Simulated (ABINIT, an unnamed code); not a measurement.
# A GW chain in ABINIT: KBr (Pm-3m), part 2 of 3

Wanted: ground state, empty states, screening and self-energy for KBr (Pm-3m).

ABINIT 10.8.3.22 (patched build); LDA and many-body steps on it, plane waves. Known limits of the many-body steps: not at the basis limit; no spin-orbit coupling; coarse k mesh.

So far. Step 2 (Ground state): The gap is indirect, with the least direct gap 0.27 eV higher.

## 3. Bands along the symmetry lines

Level of this step: DFT, LDA, plane waves, norm-conserving pseudopotentials (ABINIT).

Levels along a band path, at the cheap level, show where the edges lie and whether the meshes to come will hold them.

The input, run.abi:

```
acell 3*1.0 Angstrom
rprim 
  4.043499000000 0.000000000000 0.000000000000
  0.000000000000 4.043499000000 0.000000000000
  0.000000000000 0.000000000000 4.043499000000
ntypat 2
znucl 19 35
natom 2
typat 1 2
xred 
  0.000000000000 0.000000000000 0.000000000000
  0.500000000000 0.500000000000 0.500000000000
pp_dirpath "pseudos"
pseudos "K.upf, Br.upf"
ecut 32
iscf -2
irdden 1
kptopt 0
nkpt 50
kpt 
  0.00000000 0.00000000 0.00000000
  0.00000000 0.06250000 0.00000000
  0.00000000 0.12500000 0.00000000
  0.00000000 0.18750000 0.00000000
  0.00000000 0.25000000 0.00000000
  0.00000000 0.31250000 0.00000000
  0.00000000 0.37500000 0.00000000
  0.00000000 0.43750000 0.00000000
  0.00000000 0.50000000 0.00000000
  0.06250000 0.50000000 0.00000000
  0.12500000 0.50000000 0.00000000
  0.18750000 0.50000000 0.00000000
  0.25000000 0.50000000 0.00000000
  0.31250000 0.50000000 0.00000000
  0.37500000 0.50000000 0.00000000
  0.43750000 0.50000000 0.00000000
  0.50000000 0.50000000 0.00000000
  0.43750000 0.43750000 0.00000000
  0.37500000 0.37500000 0.00000000
  0.31250000 0.31250000 0.00000000
  0.25000000 0.25000000 0.00000000
  0.18750000 0.18750000 0.00000000
  0.12500000 0.12500000 0.00000000
  0.06250000 0.06250000 0.00000000
  0.00000000 0.00000000 0.00000000
  0.06250000 0.06250000 0.06250000
  0.12500000 0.12500000 0.12500000
  0.18750000 0.18750000 0.18750000
  0.25000000 0.25000000 0.25000000
  0.31250000 0.31250000 0.31250000
  0.37500000 0.37500000 0.37500000
  0.43750000 0.43750000 0.43750000
  0.50000000 0.50000000 0.50000000
  0.43750000 0.50000000 0.43750000
  0.37500000 0.50000000 0.37500000
  0.31250000 0.50000000 0.31250000
  0.25000000 0.50000000 0.25000000
  0.18750000 0.50000000 0.18750000
  0.12500000 0.50000000 0.12500000
  0.06250000 0.50000000 0.06250000
  0.00000000 0.50000000 0.00000000
  0.50000000 0.50000000 0.50000000
  0.50000000 0.50000000 0.43750000
  0.50000000 0.50000000 0.37500000
  0.50000000 0.50000000 0.31250000
  0.50000000 0.50000000 0.25000000
  0.50000000 0.50000000 0.18750000
  0.50000000 0.50000000 0.12500000
  0.50000000 0.50000000 0.06250000
  0.50000000 0.50000000 0.00000000
istwfk *1
nband 15
nbdbuf 2
tolwfr 1e-08
nstep 40
prtwf 0
prtvol 0
indata_prefix "in"
outdata_prefix "out"
tmpdata_prefix "tmp"
```

Command:

```
abinit run.abi > log
```

Numbers of over 12 decimals in the logs are rounded to 6 here.

Log:

```text
.Version 10.8.3.22 of ABINIT. v10.8.2 released Aug 2026.

 Symmetries : space group Pm -3 m (#221); Bravais cP (primitive cubic)
[... echo of the input left out ...]
== DATASET  1 ==================================================================
-   mpi_nproc: 1, omp_nthreads: -1 (-1 if OMP is not activated)

--- !DatasetInfo
iteration_state: {dtset: 1, }
dimensions: {natom: 2, nkpt: 50, mband: 15, nsppol: 1, nspinor: 1, nspden: 1, mpw: 3900, }
cutoff_energies: {ecut:  32.0, pawecutdg:  -1.0, }
electrons: {nelect:   1.60000000E+01, charge:   0.00000000E+00, occopt:   1.00000000E+00, tsmear:   1.00000000E-02, }

 Real(R)+Recip(G) space primitive vectors, cartesian coordinates (Bohr,Bohr^-1):
 R(1)=  7.6411057  0.0000000  0.0000000  G(1)=  0.1308711  0.0000000  0.0000000
 R(2)=  0.0000000  7.6411057  0.0000000  G(2)=  0.0000000  0.1308711  0.0000000
 R(3)=  0.0000000  0.0000000  7.6411057  G(3)=  0.0000000  0.0000000  0.1308711
 Unit cell volume ucvol=  4.4613739E+02 bohr^3
 Angles (23,13,12)=  9.00000000E+01  9.00000000E+01  9.00000000E+01 degrees

 getcut: wavevector=  0.0000  0.0000  0.0000  ngfft=  40  40  40
         ecut(hartree)=     32.000   => boxcut(ratio)=   2.05572

--- Pseudopotential description ------------------------------------------------
- K Generated using ONCVPSP code by D. R. Hamann
- 19.00000   9.00000  180309                  znucl, zion, pspdat
12 -1012 2 -1 2170                            pspcod,pspxc,lmax,lloc,mmax
     nproj     2     2     2
  pspatm : epsatm=    8.21740868
         --- l  ekb(1:nproj) -->
             0   10.940065    0.829722
             1    4.437415    0.568178
             2   -3.386874   -1.066382
 pspatm: atomic psp has been read  and splines computed

- Br Generated using ONCVPSP code by D. R. Hamann
- 35.00000   7.00000  180309                  znucl, zion, pspdat
12 -1012 2 -1 1084                            pspcod,pspxc,lmax,lloc,mmax
     nproj     2     2     2
  pspatm : epsatm=   10.24179696
         --- l  ekb(1:nproj) -->
[...]
pspatm: atomic psp has been read  and splines computed

--------------------------------------------------------------------------------

================================================================================
 prteigrs : about to open file out_EIG
 Non-SCF case, kpt    1 (  0.00000  0.00000  0.00000), residuals and eigenvalues=
  5.40E-09  8.34E-09  1.90E-09  2.81E-09  6.07E-09  2.79E-09  4.18E-09  8.68E-09
  6.27E-09  2.71E-09  7.16E-09  6.80E-09  9.85E-09  1.15E-06  4.07E-07
 -1.0065E+00 -4.3803E-01 -4.0435E-01 -4.0435E-01 -4.0435E-01  2.4475E-02
  2.4475E-02  2.4475E-02  1.6197E-01  2.3988E-01  2.3988E-01  3.8272E-01
[...]
Non-SCF case, kpt    2 (  0.00000  0.06250  0.00000), residuals and eigenvalues=
  9.87E-09  6.56E-09  4.15E-09  5.93E-09  2.68E-09  6.95E-09  2.12E-09  4.55E-09
[...]
7.88E-09  6.59E-09  2.82E-09  7.71E-09  4.22E-09  6.45E-09  1.57E-09  3.35E-09
  6.81E-09  4.18E-09  9.61E-09  5.08E-09  6.93E-09  8.00E-09  6.26E-06
[...]
Non-SCF case, kpt   49 (  0.50000  0.50000  0.06250), residuals and eigenvalues=
[...]
Non-SCF case, kpt   50 (  0.50000  0.50000  0.00000), residuals and eigenvalues=
[...]
-1.0057E+00 -4.2910E-01 -4.0995E-01 -4.0995E-01 -4.0300E-01 -1.7839E-02
 -1.7839E-02  3.4326E-02  2.1484E-01  2.6362E-01  3.2307E-01  3.2307E-01
[...]
--- !ResultsGS
iteration_state: {dtset: 1, }
comment   : Summary of ground state results
lattice_vectors:
- [  7.6411057,   0.0000000,   0.0000000, ]
- [  0.0000000,   7.6411057,   0.0000000, ]
- [  0.0000000,   0.0000000,   7.6411057, ]
lattice_lengths: [   7.64111,    7.64111,    7.64111, ]
lattice_angles: [ 90.000,  90.000,  90.000, ] # degrees, (23, 13, 12)
lattice_volume:   4.4613739E+02
convergence: {deltae:  0.000E+00, res2:  0.000E+00, residm:  9.989E-09, diffor:  0.000E+00, }
etotal    :  -4.58274538E+01
entropy   :   0.00000000E+00
fermie    :   3.43260101E-02
cartesian_stress_tensor: null
pressure_GPa: null
xred      :
- [  0.0000E+00,   0.0000E+00,   0.0000E+00,  K]
- [  5.0000E-01,   5.0000E-01,   5.0000E-01, Br]
cartesian_forces: null
force_length_stats: {min: null, max: null, mean: null, }

 Integrated electronic density in atomic spheres:
 ------------------------------------------------
 Atom  Sphere_radius  Integrated_density
[...]
================================================================================

 ----iterations are completed or convergence reached----

 Mean square residual over all n,k,spin=   61.713E-10; max=  99.886E-10
 reduced coordinates (array xred) for    2 atoms
       0.000000000000      0.000000000000      0.000000000000
       0.500000000000      0.500000000000      0.500000000000

 cartesian coordinates (angstrom) at end:
    1      0.000000     0.000000     0.000000
    2      2.021749     2.021749     2.021749
 length scales=  1.889726125908  1.889726125908  1.889726125908 bohr
              =  1.000000000000  1.000000000000  1.000000000000 angstroms
 prteigrs : about to open file out_EIG
 Eigenvalues (hartree) for nkpt=  50  k points:
 kpt#   1, nband= 15, wtk=  1.00000, kpt=  0.0000  0.0000  0.0000 (reduced coord)
[...]
kpt#   2, nband= 15, wtk=  1.00000, kpt=  0.0000  0.0625  0.0000 (reduced coord)
[...]
kpt#   3, nband= 15, wtk=  1.00000, kpt=  0.0000  0.1250  0.0000 (reduced coord)
[...]
kpt#  49, nband= 15, wtk=  1.00000, kpt=  0.5000  0.5000  0.0625 (reduced coord)
  -1.00566   -0.42893   -0.40990   -0.40990   -0.40322   -0.01789   -0.01789    0.03162
   0.21699    0.26821    0.32168    0.32168    0.39708    0.39708    0.42833
 kpt#  50, nband= 15, wtk=  1.00000, kpt=  0.5000  0.5000  0.0000 (reduced coord)
  -1.00568   -0.42910   -0.40995   -0.40995   -0.40300   -0.01784   -0.01784    0.03433
   0.21484    0.26362    0.32307    0.32307    0.39809    0.39810    0.43185

== END DATASET(S) ==============================================================
================================================================================

 -outvars: echo values of variables after computation  --------
            nband          15
             nkpt          50
          spgroup         221
 [... the other variables as echoed above ...]

 Calculation completed.
```

Numbers from this step:

- gap: 3.473 eV
- k of the valence top: 0.5, 0.5, 0
- k of the conduction bottom: 0, 0, 0
- least direct gap: 3.741 eV

The gap is 3.473 eV, as in the run before at this level.

Electronic bands along the path, in eV, zero at the top of the highest filled band; v1 is the highest filled band, c1 the lowest empty one:

| point | v4 | v3 | v2 | v1 | c1 | c2 | c3 | c4 |
| --- | --- | --- | --- | --- | --- | --- | --- | --- |
| Γ | -11.94 | -0.27 | -0.27 | -0.27 | 3.47 | 5.59 | 5.59 | 9.48 |
| halfway | -11.87 | -1.29 | -0.26 | -0.26 | 4.70 | 6.06 | 6.70 | 9.34 |
| X | -11.79 | -2.02 | -0.24 | -0.24 | 6.14 | 6.90 | 7.35 | 8.72 |
| halfway | -11.91 | -1.74 | -0.90 | -0.13 | 5.87 | 6.38 | 8.00 | 8.49 |
| M | -11.90 | -1.42 | -1.42 | 0.00 | 4.91 | 6.24 | 7.86 | 7.86 |
| halfway | -11.85 | -1.25 | -0.94 | -0.19 | 5.44 | 6.33 | 7.40 | 8.55 |
| Γ | -11.94 | -0.27 | -0.27 | -0.27 | 3.47 | 5.59 | 5.59 | 9.48 |
| halfway | -11.87 | -1.09 | -0.93 | -0.93 | 6.31 | 7.14 | 7.14 | 7.80 |
| R | -12.05 | -1.46 | -1.46 | -1.46 | 7.11 | 7.11 | 7.11 | 9.17 |
| halfway | -11.97 | -1.59 | -0.92 | -0.81 | 6.29 | 6.88 | 7.35 | 8.17 |
| X | -11.79 | -2.02 | -0.24 | -0.24 | 6.14 | 6.90 | 7.35 | 8.72 |
| jump to R | -12.05 | -1.46 | -1.46 | -1.46 | 7.11 | 7.11 | 7.11 | 9.17 |
| halfway | -11.98 | -1.44 | -1.44 | -0.82 | 5.78 | 7.43 | 7.43 | 7.77 |
| M | -11.90 | -1.42 | -1.42 | 0.00 | 4.91 | 6.24 | 7.86 | 7.86 |

The electronic bands as a text plot (rows in eV, shown from -8.0 to 8.5 only):

```
    8.1 |           ++++++++            ++ ++     +++       +   +
    7.4 |     ++++++        ++          +++++++++++++   ++++++++
    6.8 |   +++++++           +       ++  ++++  ++++++++++++   +
    6.1 | ++++ +++++++++++++++++++ +++  ++        +++   ++  ++  +
    5.4 |++  ++      +  ++++++  +++   ++                      ++
    4.7 |   +         ++      +      +                          +
    4.0 | ++                   +++ ++
    3.3 |+                        +
    2.6 |
    2.0 |
    1.3 |
    0.6 |
   -0.1 |****************************                 ****     **
   -0.8 | **      ***       ****     ******       ******    ***
   -1.5 |   **      **********            ************    *******
   -2.2 |     ******                                  ****
   -2.9 |
   -3.5 |
   -4.2 |
   -4.9 |
   -5.6 |
   -6.3 |
   -7.0 |
   -7.7 |
         Γ      X      M          Γ            R        X|R     M
```

## 4. Empty states on the mesh, 2×2×2 mesh, 125 bands

The sums over transitions need many empty states on a uniform mesh; this step solves for them.

The input, run.abi:

```
acell 3*1.0 Angstrom
rprim 
  4.043499000000 0.000000000000 0.000000000000
  0.000000000000 4.043499000000 0.000000000000
  0.000000000000 0.000000000000 4.043499000000
ntypat 2
znucl 19 35
natom 2
typat 1 2
xred 
  0.000000000000 0.000000000000 0.000000000000
  0.500000000000 0.500000000000 0.500000000000
pp_dirpath "pseudos"
pseudos "K.upf, Br.upf"
ecut 32
ngkpt 2 2 2
nshiftk 1
shiftk 0 0 0
kptopt 1
chksymbreak 0
iscf -2
irdden 1
istwfk *1
nband 125
nbdbuf 10
tolwfr 1e-09
nstep 60
prtvol 0
indata_prefix "in"
outdata_prefix "out"
tmpdata_prefix "tmp"
```

Command:

```
abinit run.abi > log
```

Log:

```text
.Version 10.8.3.22 of ABINIT. v10.8.2 released Aug 2026.

 Symmetries : space group Pm -3 m (#221); Bravais cP (primitive cubic)
[... echo of the input left out ...]
== DATASET  1 ==================================================================
-   mpi_nproc: 1, omp_nthreads: -1 (-1 if OMP is not activated)

--- !DatasetInfo
iteration_state: {dtset: 1, }
dimensions: {natom: 2, nkpt: 4, mband: 125, nsppol: 1, nspinor: 1, nspden: 1, mpw: 3900, }
cutoff_energies: {ecut:  32.0, pawecutdg:  -1.0, }
electrons: {nelect:   1.60000000E+01, charge:   0.00000000E+00, occopt:   1.00000000E+00, tsmear:   1.00000000E-02, }

 Real(R)+Recip(G) space primitive vectors, cartesian coordinates (Bohr,Bohr^-1):
 R(1)=  7.6411057  0.0000000  0.0000000  G(1)=  0.1308711  0.0000000  0.0000000
 R(2)=  0.0000000  7.6411057  0.0000000  G(2)=  0.0000000  0.1308711  0.0000000
 R(3)=  0.0000000  0.0000000  7.6411057  G(3)=  0.0000000  0.0000000  0.1308711
 Unit cell volume ucvol=  4.4613739E+02 bohr^3
 Angles (23,13,12)=  9.00000000E+01  9.00000000E+01  9.00000000E+01 degrees

 getcut: wavevector=  0.0000  0.0000  0.0000  ngfft=  40  40  40
         ecut(hartree)=     32.000   => boxcut(ratio)=   2.05572

--- Pseudopotential description ------------------------------------------------
- K Generated using ONCVPSP code by D. R. Hamann
- 19.00000   9.00000  180309                  znucl, zion, pspdat
12 -1012 2 -1 2170                            pspcod,pspxc,lmax,lloc,mmax
     nproj     2     2     2
  pspatm : epsatm=    8.21740868
         --- l  ekb(1:nproj) -->
             0   10.940065    0.829722
             1    4.437415    0.568178
             2   -3.386874   -1.066382
 pspatm: atomic psp has been read  and splines computed

- Br Generated using ONCVPSP code by D. R. Hamann
- 35.00000   7.00000  180309                  znucl, zion, pspdat
12 -1012 2 -1 1084                            pspcod,pspxc,lmax,lloc,mmax
     nproj     2     2     2
  pspatm : epsatm=   10.24179696
         --- l  ekb(1:nproj) -->
[...]
pspatm: atomic psp has been read  and splines computed

--------------------------------------------------------------------------------

================================================================================
 prteigrs : about to open file out_EIG
 Non-SCF case, kpt    1 (  0.00000  0.00000  0.00000), residuals and eigenvalues=
  1.78E-10  1.71E-10  1.12E-10  2.06E-10  6.10E-10  2.71E-10  3.33E-10  6.55E-10
  1.65E-10  1.92E-10  3.35E-10  1.63E-10  2.43E-10  4.09E-10  1.32E-10  5.04E-10
  9.99E-11  1.61E-10  3.20E-10  1.76E-10  2.65E-10  5.86E-10  9.89E-11  1.24E-10
[...]
4.54E-05  1.10E-04  8.01E-07  1.93E-05  1.26E-04
 -1.0065E+00 -4.3803E-01 -4.0435E-01 -4.0435E-01 -4.0435E-01  2.4475E-02
  2.4475E-02  2.4475E-02  1.6197E-01  2.3988E-01  2.3988E-01  3.8272E-01
  3.8272E-01  3.8272E-01  4.8103E-01  4.8103E-01  5.4582E-01  5.4582E-01
[...]
2.7628E+00  2.7804E+00  2.7804E+00  2.8573E+00  2.8573E+00  2.8573E+00
  2.8598E+00  2.8598E+00  2.8598E+00  2.8769E+00  2.8769E+00  2.9411E+00
  2.9415E+00  2.9423E+00  2.9494E+00  2.9495E+00  2.9514E+00
 prteigrs : prtvol=0 or 1, do not print more k-points.

--- !ResultsGS
iteration_state: {dtset: 1, }
comment   : Summary of ground state results
lattice_vectors:
- [  7.6411057,   0.0000000,   0.0000000, ]
- [  0.0000000,   7.6411057,   0.0000000, ]
- [  0.0000000,   0.0000000,   7.6411057, ]
lattice_lengths: [   7.64111,    7.64111,    7.64111, ]
lattice_angles: [ 90.000,  90.000,  90.000, ] # degrees, (23, 13, 12)
lattice_volume:   4.4613739E+02
convergence: {deltae:  0.000E+00, res2:  0.000E+00, residm:  9.997E-10, diffor:  0.000E+00, }
etotal    :  -4.58274538E+01
entropy   :   0.00000000E+00
fermie    :   3.43260101E-02
cartesian_stress_tensor: null
pressure_GPa: null
xred      :
- [  0.0000E+00,   0.0000E+00,   0.0000E+00,  K]
- [  5.0000E-01,   5.0000E-01,   5.0000E-01, Br]
cartesian_forces: null
force_length_stats: {min: null, max: null, mean: null, }

 Integrated electronic density in atomic spheres:
 ------------------------------------------------
 Atom  Sphere_radius  Integrated_density
[...]
================================================================================

 ----iterations are completed or convergence reached----

 Mean square residual over all n,k,spin=   42.550E-11; max=  99.972E-11
 reduced coordinates (array xred) for    2 atoms
       0.000000000000      0.000000000000      0.000000000000
       0.500000000000      0.500000000000      0.500000000000

 cartesian coordinates (angstrom) at end:
    1      0.000000     0.000000     0.000000
    2      2.021749     2.021749     2.021749
 length scales=  1.889726125908  1.889726125908  1.889726125908 bohr
              =  1.000000000000  1.000000000000  1.000000000000 angstroms
 prteigrs : about to open file out_EIG
 Eigenvalues (hartree) for nkpt=   4  k points:
 kpt#   1, nband=125, wtk=  0.12500, kpt=  0.0000  0.0000  0.0000 (reduced coord)
[...]
2.67370    2.75949    2.75949    2.75949    2.76284    2.78041    2.78041    2.85731
   2.85731    2.85731    2.85976    2.85976    2.85976    2.87695    2.87695    2.94106
   2.94145    2.94227    2.94938    2.94950    2.95144
 prteigrs : prtvol=0 or 1, do not print more k-points.

== END DATASET(S) ==============================================================
================================================================================

 -outvars: echo values of variables after computation  --------
            nband         125
             nkpt           4
          spgroup         221
 [... the other variables as echoed above ...]

 Calculation completed.
```

Numbers from this step:

```
gap                                                           : 3.473 eV
k of the valence top                                          : 0.5, 0.5, 0
k of the conduction bottom                                    : 0, 0, 0
least direct gap                                              : 3.741 eV
k points computed                                             : 4
lowest point of the top converged band, above the valence top : 72.6604 eV
```

On this mesh the gap is 3.473 eV.

## 5. Screening, 2×2×2 mesh, 115 bands, screening to 176.9 eV

The RPA dielectric matrix is built and inverted for each q.

This step: RPA screening on LDA, plane waves, norm-conserving pseudopotentials.

Edit run.abi of step 4 so:

```diff
@@ -20,10 +20,11 @@
 chksymbreak 0
-iscf -2
-irdden 1
 istwfk *1
-nband 125
-nbdbuf 10
-tolwfr 1e-09
-nstep 60
-prtvol 0
+occopt 1
+irdwfk 1
+optdriver 3
+nband 115
+ecuteps 6.5
+inclvkb 2
+awtr 1
+symchi 1
 indata_prefix "in"
```

Command:

```
abinit run.abi > log
```

Log:

```text
.Version 10.8.3.22 of ABINIT. v10.8.2 released Aug 2026.

 Symmetries : space group Pm -3 m (#221); Bravais cP (primitive cubic)
[... echo of the input left out ...]
== DATASET  1 ==================================================================
-   mpi_nproc: 1, omp_nthreads: -1 (-1 if OMP is not activated)

--- !DatasetInfo
iteration_state: {dtset: 1, }
dimensions: {natom: 2, nkpt: 4, mband: 115, nsppol: 1, nspinor: 1, nspden: 1, mpw: 3900, }
cutoff_energies: {ecut:  32.0, pawecutdg:  -1.0, }
electrons: {nelect:   1.60000000E+01, charge:   0.00000000E+00, occopt:   1.00000000E+00, tsmear:   1.00000000E-02, }

 SCREENING: Calculation of the susceptibility and dielectric matrices

 Based on a program developped by R.W. Godby, V. Olevano, G. Onida, and L. Reining.
 Incorporated in ABINIT by V. Olevano, G.-M. Rignanese, and M. Torrent.
.Using double precision arithmetic ; gwpc =  8

[... cell and pseudopotentials left out ...]
--------------------------------------------------------------------------------

 ==== K-mesh for the wavefunctions ====
 Number of points in the irreducible wedge :     4
[... list of points left out ...]
 Together with 48 symmetry operations and time-reversal symmetry
 yields     8 points in the full Brillouin Zone.

 ==== Q-mesh for the screening function ====
 Number of points in the irreducible wedge :     4
[... list of points left out ...]
 Together with 48 symmetry operations and time-reversal symmetry
 yields     8 points in the full Brillouin Zone.

 setmesh: FFT mesh size selected  =    30x   30x   30
          total number of points  =        27000

 vcoul_init : cutoff-mode = AUXILIARY_FUNCTION
 q-points for optical limit:   1
     1)      0.000010    0.000020    0.000030

- screening: taking advantage of time-reversal symmetry
- Maximum band index for partially occupied states nbvw = 8
- Remaining bands to be divided among processors   nbcw = 107
- Number of bands treated by each node ~107

 Number of electrons calculated from density =   16.0000; Expected =   16.0000
 average of density, n =  0.035863
 r_s =    1.8811
 omega_plasma =   18.2676 [eV]

 calculating chi0 at frequencies [eV] :
  1    0.000000E+00    0.000000E+00
  2    0.000000E+00    1.826759E+01

--------------------------------------------------------------------------------
  q-point number  1        q = ( 0.000000, 0.000000, 0.000000) [r.l.u.]
--------------------------------------------------------------------------------
[... chi0 elements left out ...]
 For q-point:  0.000010 0.000020 0.000030
  dielectric constant =   3.6084
  dielectric constant without local fields =   4.2555

  Average fulfillment of the sum rule on Im[epsilon] for q-point    1 :     76.78  [%]
[... wings left out ...]
  q-point number  2        q = ( 0.500000, 0.000000, 0.000000) [r.l.u.]
--------------------------------------------------------------------------------
[... chi0 elements left out ...]
  Average fulfillment of the sum rule on Im[epsilon] for q-point    2 :     81.68  [%]

 [... 2 further q-points ...]
```

Numbers from this step:

| Property | Result |
| --- | --- |
| ε∞ with local fields, on this mesh, along the program's q direction | 3.608 |
| the same without local fields | 4.255 |
| plasma frequency | 18.27 eV |
| plane waves in the screening matrix | 365 |

Local fields lower ε∞ by 15 %. On a Γ-centred mesh this coarse the value itself is usually too large, while a short band sum pulls it down.

(Part 2 of 3 ends here.)

[Paths, hosts, dates, memory and timing lines, banners, echoed tables and standing remarks are left out of the program output.]

[Logs are printed without paths, hosts, clocks, repeated set-up lines and the standing remarks that a program may print on its own settings, such as how far it seeks lower states.]

[Runs of the session that timed out or met a known fault of the program may be left out.]

[Hosts, paths, dates, database ids (printed as entryN), source tags and the programs' standing remarks are cut or masked in the printed files.]

[G0W0 gaps are taken among the corrected bands and points alone; a level outside them can change the order at an edge.]

[Where the unnamed code stands beside ABINIT at settings called matched, ABINIT's density can come from a denser mesh and the files from another edition; pairs whose starting gaps differed by over 0.03 eV were left out, so agreement reads better than it is.]
